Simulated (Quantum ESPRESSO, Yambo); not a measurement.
A series of runs on LiH (Fm-3m).

The database entry behind the starting cell differs from later determinations by our own check (the deuteride, about 0.2 % short), so it need not match the best structure at ambient conditions.

The structure is cubic, space group Fm-3m (No. 225). Conventional cell: a = 4.074 Å, b = 4.074 Å, c = 4.074 Å, α = 90.00°, β = 90.00°, γ = 90.00°. Nearest to Li lie 6 H at 2.04 Å. Nearest to H lie 6 Li at 2.04 Å. Farther neighbours are not listed.

```cif
data_structure
_symmetry_space_group_name_H-M 'P 1'
_symmetry_Int_Tables_number 1
_cell_length_a 2.8804
_cell_length_b 2.8804
_cell_length_c 2.8804
_cell_angle_alpha 60.000
_cell_angle_beta 60.000
_cell_angle_gamma 60.000
_cell_volume 16.90
loop_
_atom_site_label
_atom_site_type_symbol
_atom_site_fract_x
_atom_site_fract_y
_atom_site_fract_z
_atom_site_occupancy
Li1 Li 0.00000 0.00000 0.00000 1
H2 H 0.50000 0.50000 0.50000 1
```

The cell and positions come from the Crystallography Open Database and are kept as given unless a step says otherwise.

G0W0 on PBE (4×4×4 mesh, Godby-Needs plasmon pole) with the bands raised and the other setting held. Program: Yambo 5.3.0.

| run | 1000 / bands | G0W0 gap (eV) |
| --- | --- | --- |
| 201 bands, screening to 210.9 eV | 4.975 | 4.875 |
| 94 bands, screening to 210.9 eV | 10.64 | 4.862 |
| 52 bands, screening to 210.9 eV | 19.23 | 4.827 |
| 26 bands, screening to 210.9 eV | 38.46 | 4.755 |
| 13 bands, screening to 210.9 eV | 76.92 | 4.671 |

Q: Fit the values against 1000 / bands by a straight line and predict the withheld run, 144 bands, screening to 210.9 eV (1000 / bands = 6.944). How good is the prediction?

Least squares: the means are x = 30.05 and y = 4.798 eV; Σ(x − x̄)(y − ȳ) = -9.812 and Σ(x − x̄)² = 3390, so the slope is -0.002894.

G0W0: 4.885 −0.00289 x eV, with an r.m.s. residual of 0.010 eV. It predicts 4.865 eV; the run gave 4.872 eV, a miss of +0.007 eV, 3 % of the range of the series. The prediction is good.

An intercept here is a limit in this one setting alone. Bands and cutoff are coupled, so one setting never gives the basis limit.

Limits: not at the basis limit; coarse k mesh.

Wall times in the study that this comes from, which may hold more runs than are used here (PBE, LiH, 2 atoms, cutoff 66 Ry), all on 8 MPI ranks of Arm Neoverse V1, shared host:

| program | run | k-mesh | bands | wall time |
| --- | --- | --- | --- | --- |
| Quantum ESPRESSO's pw.x | SCF | 8×8×8 | – | 1.2 s |
| Quantum ESPRESSO's pw.x | states at fixed density | 4×4×4 | 201 | 4.1 s |

Each time is that of one step. Some steps read the files of earlier runs, which need not all be listed here.

[Paths, hosts, dates, memory and timing lines, banners, echoed tables and standing remarks are left out of the program output.]

[Logs are printed without paths, hosts, clocks, repeated set-up lines and the standing remarks that a program may print on its own settings, such as how far it seeks lower states.]

[Runs of the session that timed out or met a known fault of the program may be left out.]

[Hosts, paths, dates, database ids (printed as entryN), source tags and the programs' standing remarks are cut or masked in the printed files.]

[This study's Quantum ESPRESSO runs used version 7.5.]
